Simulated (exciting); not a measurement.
# Electron–core-hole interaction in the Na K spectrum of NaCl

How far do the exchange and direct terms reshape the Na K edge of NaCl?

Main program and level: exciting sodium; X-ray absorption, core-level Bethe-Salpeter equation, exchange and statically screened direct term, Tamm-Dancoff, all-electron LAPW+lo PBEsol.

This is a report of a sequence of runs, with most program output left out.

The database entry behind the starting cell differs from later determinations by our own check (an axis about 0.4 % short against later determinations), so it need not match the best structure at ambient conditions.

## 1. Starting point

It takes space group Fm-3m (No. 225, cubic). The conventional cell has a = 5.620 Å, b = 5.620 Å, c = 5.620 Å, α = 90.00°, β = 90.00°, γ = 90.00°. Nearest to Cl lie 6 Na at 2.81 Å. Nearest to Na lie 6 Cl at 2.81 Å. Farther neighbours and most contacts between anions are not listed.

Structure file:

```cif
data_structure
_symmetry_space_group_name_H-M 'Fm-3m'
_symmetry_Int_Tables_number 225
_cell_length_a 5.6200
_cell_length_b 5.6200
_cell_length_c 5.6200
_cell_angle_alpha 90.000
_cell_angle_beta 90.000
_cell_angle_gamma 90.000
_cell_volume 177.50
loop_
_atom_site_label
_atom_site_type_symbol
_atom_site_symmetry_multiplicity
_atom_site_Wyckoff_symbol
_atom_site_fract_x
_atom_site_fract_y
_atom_site_fract_z
_atom_site_occupancy
Cl1 Cl 4 b 0.50000 0.00000 0.00000 1
Na1 Na 4 a 0.00000 0.00000 0.00000 1
```

Differences between curves are given as r.m.s. difference over r.m.s. height.

## 2. Ground state

The species files are the program's own, with muffin-tin radii set in the input.

Input file input.xml:

```
<input>
  <title>NaCl</title>
  <structure speciespath="." autormt="false" epslat="1.0e-5">
    <crystal>
      <basevect>0.0000000000 5.3101304092 5.3101304092</basevect>
      <basevect>5.3101304092 0.0000000000 5.3101304092</basevect>
      <basevect>5.3101304092 5.3101304092 0.0000000000</basevect>
    </crystal>
    <species speciesfile="Cl.xml" rmt="2.300">
      <atom coord="0.5000000000 0.5000000000 0.5000000000"/>
    </species>
    <species speciesfile="Na.xml" rmt="2.300">
      <atom coord="0.0000000000 0.0000000000 0.0000000000"/>
    </species>
  </structure>
  <groundstate do="fromscratch" xctype="GGA_PBE_SOL" ngridk="4 4 4" rgkmax="7" gmaxvr="14" nempty="8" swidth="0.001" maxscl="100" epsengy="1e-5"/>
</input>
```

Command:

```console
$ OMP_NUM_THREADS=1 mpirun -n 4 exciting
```

It took 12 s on 4 MPI ranks of Arm Neoverse V1, shared host.

The warnings file holds hints only, no warning.

The mesh shows a gap of 5.02 eV. Core levels (Dirac, from the valence top):

| atom | level | energy (eV) |
| --- | --- | --- |
| Cl | 1s1/2 | -2737.4 |
| Cl | 2s1/2 | -243.1 |
| Cl | 2p1/2 | -183.4 |
| Cl | 2p3/2 | -181.7 |
| Na | 1s1/2 | -1022.9 |

## 3. A richer basis for the empty states

Each species file gets more local orbitals, built from u and its energy derivative at 0.15 Ha and u at 0.9 Ha.

input.xml is that of step 2.

Input file SPECIES.xml, added lines:

```
<lo l="L">  <!-- L = 0, 1, 2 -->
  <wf matchingOrder="0" trialEnergy="0.1500" searchE="false"/>
  <wf matchingOrder="1" trialEnergy="0.1500" searchE="false"/>
  <wf matchingOrder="0" trialEnergy="0.9000" searchE="false"/>
</lo>
```

Command:

```console
$ OMP_NUM_THREADS=1 mpirun -n 4 exciting
```

Run time: 14 s. Hardware: 4 MPI ranks.

Against the first ground state the total energy moves by -7 meV an atom and the gap by -0.04 eV.

## 4. Screening, kernels and BSE for Na atom 2

The absorber has 6 Cl at 2.81 Å (octahedral, site symmetry m-3m).

input.xml, as its differences from that of step 3:

```diff
@@ -15,3 +15,20 @@
   </structure>
-  <groundstate do="fromscratch" xctype="GGA_PBE_SOL" ngridk="4 4 4" rgkmax="7" gmaxvr="14" nempty="8" swidth="0.001" maxscl="100" epsengy="1e-5"/>
+  <groundstate do="skip" xctype="GGA_PBE_SOL" ngridk="4 4 4" rgkmax="7" gmaxvr="14" nempty="8" swidth="0.001" maxscl="100" epsengy="1e-5"/>
+  <xs xstype="BSE" ngridk="5 5 5" ngridq="5 5 5" vkloff="0.097 0.273 0.493" rgkmax="7" nempty="22" gqmax="3" lmaxapwwf="5" lmaxemat="2" broad="0.01654" tevout="true">
+    <energywindow intv="37.333 38.950" points="440"/>
+    <screening screentype="full" nempty="39"/>
+    <BSE xas="true" xasspecies="2" xasatom="1" xasedge="K" bsetype="singlet" nstlxas="1 18"/>
+    <qpointset>
+      <qpoint>0 0 0</qpoint>
+    </qpointset>
+    <plan>
+      <doonly task="xsgeneigvec"/>
+      <doonly task="writepmatxs"/>
+      <doonly task="scrgeneigvec"/>
+      <doonly task="scrwritepmat"/>
+      <doonly task="screen"/>
+      <doonly task="scrcoulint"/>
+      <doonly task="exccoulint"/>
+    </plan>
+  </xs>
 </input>
```

Input file input.xml for the last start (plan only):

```
  <plan>
    <doonly task="bse"/>
  </plan>
```

Command:

```console
$ OMP_NUM_THREADS=1 mpirun -n 4 exciting
$ OMP_NUM_THREADS=4 exciting
```

It took 12 min on 4 MPI ranks.

Wall time by task: xsgeneigvec 2.7 s, writepmatxs 6.4 s, scrgeneigvec 2.2 s, scrwritepmat 1.6 s, screen 56 s, scrcoulint 4.6 min, exccoulint 5.5 min, bse 43 s.

The Na K spectrum of Na atom 2 (energy from the Kohn–Sham onset, core level to the lowest empty state found on the meshes used, 1027.89 eV; the ground-state mesh sets it, and the shifted mesh has its lowest transition 0.26 eV above it; Im ε scaled to the maximum of the singlet run; cut below the end of the band set):

| E (eV) | Im ε |
| --- | --- |
| -4.0 | 0.02 |
| -3.5 | 0.03 |
| -3.0 | 0.03 |
| -2.5 | 0.05 |
| -2.0 | 0.06 |
| -1.5 | 0.10 |
| -1.0 | 0.18 |
| -0.5 | 0.41 |
| 0.0 | 0.89 |
| 0.5 | 0.91 |
| 1.0 | 0.61 |
| 1.5 | 0.53 |
| 2.0 | 0.57 |
| 2.5 | 0.60 |
| 3.0 | 0.69 |
| 3.5 | 0.50 |
| 4.0 | 0.37 |
| 4.5 | 0.34 |
| 5.0 | 0.33 |
| 5.5 | 0.26 |
| 6.0 | 0.20 |
| 6.5 | 0.19 |
| 7.0 | 0.21 |
| 7.5 | 0.25 |
| 8.0 | 0.24 |
| 8.5 | 0.20 |
| 9.0 | 0.23 |
| 9.5 | 0.31 |
| 10.0 | 0.35 |
| 10.5 | 0.34 |
| 11.0 | 0.32 |
| 11.5 | 0.28 |
| 12.0 | 0.24 |
| 12.5 | 0.20 |
| 13.0 | 0.18 |
| 13.5 | 0.17 |
| 14.0 | 0.18 |
| 14.5 | 0.17 |
| 15.0 | 0.17 |
| 15.5 | 0.15 |
| 16.0 | 0.14 |
| 16.5 | 0.14 |
| 17.0 | 0.14 |
| 17.5 | 0.15 |
| 18.0 | 0.18 |
| 18.5 | 0.22 |
| 19.0 | 0.23 |

Maxima (height): 0.3 eV (1.00), 3.0 eV (0.69), 7.7 eV (0.26) and 10.2 eV (0.35).

The Hamiltonian has 4500 rows. The lowest groups of eigenvalues and the brightest ones, on the scale above (the program counts from the shifted mesh's onset, 0.26 eV higher). Core spinors bring spin-forbidden partners, so dark means forbidden by spin or by symmetry, and the shifted mesh splits states that symmetry would keep together:

| energy (eV) | states within 10 meV | relative strength |
| --- | --- | --- |
| -1.905 | 2 | dark |
| -0.454 | 2 | 0.058 |
| -0.206 | 2 | 0.23 |
| -0.093 | 2 | 0.48 |
| -0.061 | 2 | 0.54 |
| 0.165 | 2 | 0.47 |
| 0.198 | 2 | 0.75 |
| 0.266 | 2 | 1.00 |
| 0.399 | 2 | 0.43 |
| 0.584 | 2 | 0.38 |

## 5. Independent particles

input.xml, as its differences from that of step 4:

```diff
@@ -19,3 +19,3 @@
     <screening screentype="full" nempty="39"/>
-    <BSE xas="true" xasspecies="2" xasatom="1" xasedge="K" bsetype="singlet" nstlxas="1 18"/>
+    <BSE xas="true" xasspecies="2" xasatom="1" xasedge="K" bsetype="IP" nstlxas="1 18"/>
     <qpointset>
@@ -24,9 +24,3 @@
     <plan>
-      <doonly task="xsgeneigvec"/>
-      <doonly task="writepmatxs"/>
-      <doonly task="scrgeneigvec"/>
-      <doonly task="scrwritepmat"/>
-      <doonly task="screen"/>
-      <doonly task="scrcoulint"/>
-      <doonly task="exccoulint"/>
+      <doonly task="bse"/>
     </plan>
```

Command:

```console
$ OMP_NUM_THREADS=4 exciting
```

Wall time 1.5 s (4 threads).

Maxima (height): 3.2 eV (0.18), 6.8 eV (0.53), 9.0 eV (0.30) and 13.3 eV (0.47). The spectrum differs from the singlet run by 83 % r.m.s. Moving the earlier curve by +5.2 eV leaves 46 %. The highest maximum lies at 6.8 eV (0.53), against 0.3 eV (1.00).

## 6. Exchange alone

input.xml, as its differences from that of step 5:

```diff
@@ -19,3 +19,3 @@
     <screening screentype="full" nempty="39"/>
-    <BSE xas="true" xasspecies="2" xasatom="1" xasedge="K" bsetype="IP" nstlxas="1 18"/>
+    <BSE xas="true" xasspecies="2" xasatom="1" xasedge="K" bsetype="RPA" nstlxas="1 18"/>
     <qpointset>
```

Command:

```console
$ OMP_NUM_THREADS=4 exciting
```

The job ended after 44 s (4 threads).

Maxima (height): 3.2 eV (0.18), 6.8 eV (0.53), 9.0 eV (0.30) and 13.3 eV (0.47). The spectrum is that of the independent-particle run within 1 %.

## 7. Another input

In this try the input is made faulty on purpose, to show what that does.

input.xml, as its differences from that of step 6:

```diff
@@ -16,6 +16,6 @@
   <groundstate do="skip" xctype="GGA_PBE_SOL" ngridk="4 4 4" rgkmax="7" gmaxvr="14" nempty="8" swidth="0.001" maxscl="100" epsengy="1e-5"/>
-  <xs xstype="BSE" ngridk="5 5 5" ngridq="5 5 5" vkloff="0.097 0.273 0.493" rgkmax="7" nempty="22" gqmax="3" lmaxapwwf="5" lmaxemat="2" broad="0.01654" tevout="true">
+  <xs xstype="BSE" ngridk="5 5 5" ngridq="5 5 5" vkloff="0.097 0.273 0.493" rgkmax="7" nempty="6" gqmax="3" lmaxapwwf="5" lmaxemat="2" broad="0.01654" tevout="true">
     <energywindow intv="37.333 38.950" points="440"/>
     <screening screentype="full" nempty="39"/>
-    <BSE xas="true" xasspecies="2" xasatom="1" xasedge="K" bsetype="RPA" nstlxas="1 18"/>
+    <BSE xas="true" xasspecies="2" xasatom="1" xasedge="K" bsetype="singlet" nstlxas="1 2"/>
     <qpointset>
@@ -24,3 +24,5 @@
     <plan>
-      <doonly task="bse"/>
+      <doonly task="writepmatxs"/>
+      <doonly task="scrcoulint"/>
+      <doonly task="exccoulint"/>
     </plan>
```

Input file input.xml for the last start (plan only):

```
  <plan>
    <doonly task="bse"/>
  </plan>
```

Command:

```console
$ OMP_NUM_THREADS=1 mpirun -n 4 exciting
$ OMP_NUM_THREADS=4 exciting
```

Run time: 2.3 min. Hardware: 4 MPI ranks.

Wall time by task: writepmatxs 3.8 s, scrcoulint 92 s, exccoulint 38 s, bse 0.93 s.

The input has a fault: far too few conduction bands in the BSE. The spectrum differs from the singlet run by 91 % r.m.s. The highest maximum lies at 0.8 eV (0.16), against 0.3 eV (1.00). The first bright state moves from -0.45 to -0.41 eV. Transitions to the missing bands are absent and can't mix into the lines that are left.

| E (eV) | first run | this run |
| --- | --- | --- |
| -4.0 | 0.02 | 0.00 |
| -3.0 | 0.03 | 0.00 |
| -2.0 | 0.06 | 0.01 |
| -1.0 | 0.18 | 0.02 |
| 0.0 | 0.89 | 0.08 |
| 1.0 | 0.61 | 0.15 |
| 2.0 | 0.57 | 0.08 |
| 3.0 | 0.69 | 0.05 |
| 4.0 | 0.37 | 0.03 |
| 5.0 | 0.33 | 0.01 |
| 6.0 | 0.20 | 0.00 |
| 7.0 | 0.21 | 0.00 |
| 8.0 | 0.24 | 0.00 |
| 9.0 | 0.23 | 0.00 |
| 10.0 | 0.35 | 0.00 |
| 11.0 | 0.32 | 0.00 |
| 12.0 | 0.24 | 0.00 |
| 13.0 | 0.18 | 0.00 |
| 14.0 | 0.18 | 0.00 |
| 15.0 | 0.17 | 0.00 |
| 16.0 | 0.14 | 0.00 |
| 17.0 | 0.14 | 0.00 |
| 18.0 | 0.18 | 0.00 |
| 19.0 | 0.23 | 0.00 |

## 8. Shipped basis

Changed against the first singlet run: added local orbitals (Ha) from 0.9 to none.

input.xml, as its differences from that of step 7:

```diff
@@ -16,6 +16,6 @@
   <groundstate do="skip" xctype="GGA_PBE_SOL" ngridk="4 4 4" rgkmax="7" gmaxvr="14" nempty="8" swidth="0.001" maxscl="100" epsengy="1e-5"/>
-  <xs xstype="BSE" ngridk="5 5 5" ngridq="5 5 5" vkloff="0.097 0.273 0.493" rgkmax="7" nempty="6" gqmax="3" lmaxapwwf="5" lmaxemat="2" broad="0.01654" tevout="true">
-    <energywindow intv="37.333 38.950" points="440"/>
+  <xs xstype="BSE" ngridk="5 5 5" ngridq="5 5 5" vkloff="0.097 0.273 0.493" rgkmax="7" nempty="22" gqmax="3" lmaxapwwf="5" lmaxemat="2" broad="0.01654" tevout="true">
+    <energywindow intv="37.334 38.951" points="440"/>
     <screening screentype="full" nempty="39"/>
-    <BSE xas="true" xasspecies="2" xasatom="1" xasedge="K" bsetype="singlet" nstlxas="1 2"/>
+    <BSE xas="true" xasspecies="2" xasatom="1" xasedge="K" bsetype="singlet" nstlxas="1 18"/>
     <qpointset>
@@ -24,3 +24,7 @@
     <plan>
+      <doonly task="xsgeneigvec"/>
       <doonly task="writepmatxs"/>
+      <doonly task="scrgeneigvec"/>
+      <doonly task="scrwritepmat"/>
+      <doonly task="screen"/>
       <doonly task="scrcoulint"/>
```

Input file input.xml for the last start (plan only):

```
  <plan>
    <doonly task="bse"/>
  </plan>
```

Elapsed: 12 min, on 4 MPI ranks.

Against the singlet run the r.m.s. difference is 2 %. 

| E (eV) | first run | this run |
| --- | --- | --- |
| -4.0 | 0.02 | 0.02 |
| -3.0 | 0.03 | 0.04 |
| -2.0 | 0.06 | 0.07 |
| -1.0 | 0.18 | 0.18 |
| 0.0 | 0.89 | 0.91 |
| 1.0 | 0.61 | 0.61 |
| 2.0 | 0.57 | 0.57 |
| 3.0 | 0.69 | 0.68 |
| 4.0 | 0.37 | 0.37 |
| 5.0 | 0.33 | 0.32 |
| 6.0 | 0.20 | 0.20 |
| 7.0 | 0.21 | 0.21 |
| 8.0 | 0.24 | 0.24 |
| 9.0 | 0.23 | 0.23 |
| 10.0 | 0.35 | 0.35 |
| 11.0 | 0.32 | 0.32 |
| 12.0 | 0.24 | 0.24 |
| 13.0 | 0.18 | 0.18 |
| 14.0 | 0.18 | 0.17 |
| 15.0 | 0.17 | 0.17 |
| 16.0 | 0.14 | 0.14 |
| 17.0 | 0.14 | 0.14 |
| 18.0 | 0.18 | 0.17 |
| 19.0 | 0.23 | 0.24 |

## 9. From independent particles to the full kernel

| level | curve passes 0.15 (eV) | highest maximum (eV) | its height |
| --- | --- | --- | --- |
| IP | 2.6 | 6.8 | 0.53 |
| RPA | 2.6 | 6.8 | 0.53 |
| singlet | -1.1 | 0.3 | 1.00 |

| E (eV) | IP | RPA | singlet |
| --- | --- | --- | --- |
| -4.0 | 0.01 | 0.01 | 0.02 |
| -3.0 | 0.01 | 0.01 | 0.03 |
| -2.0 | 0.01 | 0.01 | 0.06 |
| -1.0 | 0.01 | 0.01 | 0.18 |
| 0.0 | 0.02 | 0.02 | 0.89 |
| 1.0 | 0.04 | 0.04 | 0.61 |
| 2.0 | 0.10 | 0.10 | 0.57 |
| 3.0 | 0.17 | 0.17 | 0.69 |
| 4.0 | 0.16 | 0.16 | 0.37 |
| 5.0 | 0.35 | 0.34 | 0.33 |
| 6.0 | 0.43 | 0.43 | 0.20 |
| 7.0 | 0.51 | 0.51 | 0.21 |
| 8.0 | 0.29 | 0.29 | 0.24 |
| 9.0 | 0.30 | 0.30 | 0.23 |
| 10.0 | 0.22 | 0.22 | 0.35 |
| 11.0 | 0.25 | 0.25 | 0.32 |
| 12.0 | 0.35 | 0.35 | 0.24 |
| 13.0 | 0.45 | 0.45 | 0.18 |
| 14.0 | 0.42 | 0.42 | 0.18 |
| 15.0 | 0.33 | 0.33 | 0.17 |
| 16.0 | 0.31 | 0.31 | 0.14 |
| 17.0 | 0.24 | 0.24 | 0.14 |
| 18.0 | 0.20 | 0.20 | 0.18 |
| 19.0 | 0.21 | 0.21 | 0.23 |

## 10. Summary of results

```json
{
 "absorber and edge": "Na K, atom 2",
 "surroundings": "6 Cl at 2.81 Å (octahedral, site symmetry m-3m)",
 "first bright state": "-0.45 eV from the Kohn–Sham onset, on this mesh",
 "highest maximum": "0.3 eV",
 "cost of the BSE run": "12 min on 4 MPI ranks of Arm Neoverse V1, shared host; the last task ran on as many threads"
}
```

**Reading.** Is a core exciton bound? Undecided on this mesh: the first bright state (over 5 % of the brightest) lies at -0.45 eV from the Kohn–Sham onset and at -0.71 eV from the lowest bare transition of its own mesh; weaker or dark states reach down to -1.91 eV. Changing the added local orbitals (Ha) from 0.9 to none alters the spectrum by 2 % r.m.s. Exchange alone changes the independent-particle spectrum by 0.4 % r.m.s. A mesh of 125 points doesn't converge binding energies. The kernel cutoff is low for a compact core orbital, so the effect of exchange is a lower bound. The zero comes from the unshifted 4×4×4 ground-state mesh; it is exact only where the band minimum lies on that mesh. The Kohn–Sham onset, 1028 eV, is no photon energy (tabulated edge of the element: 1070.8 eV): the scale needs a rigid shift. Bands and screening come from semilocal DFT, whose small gap overscreens. Vibrations and energy-dependent lifetimes are left out. The structure is a published determination, not relaxed.

[Logs are printed without paths, hosts, clocks, repeated set-up lines and the standing remarks that a program may print on its own settings, such as how far it seeks lower states.]

[Hosts, paths, dates, database ids (printed as entryN), source tags and the programs' standing remarks are cut or masked in the printed files.]
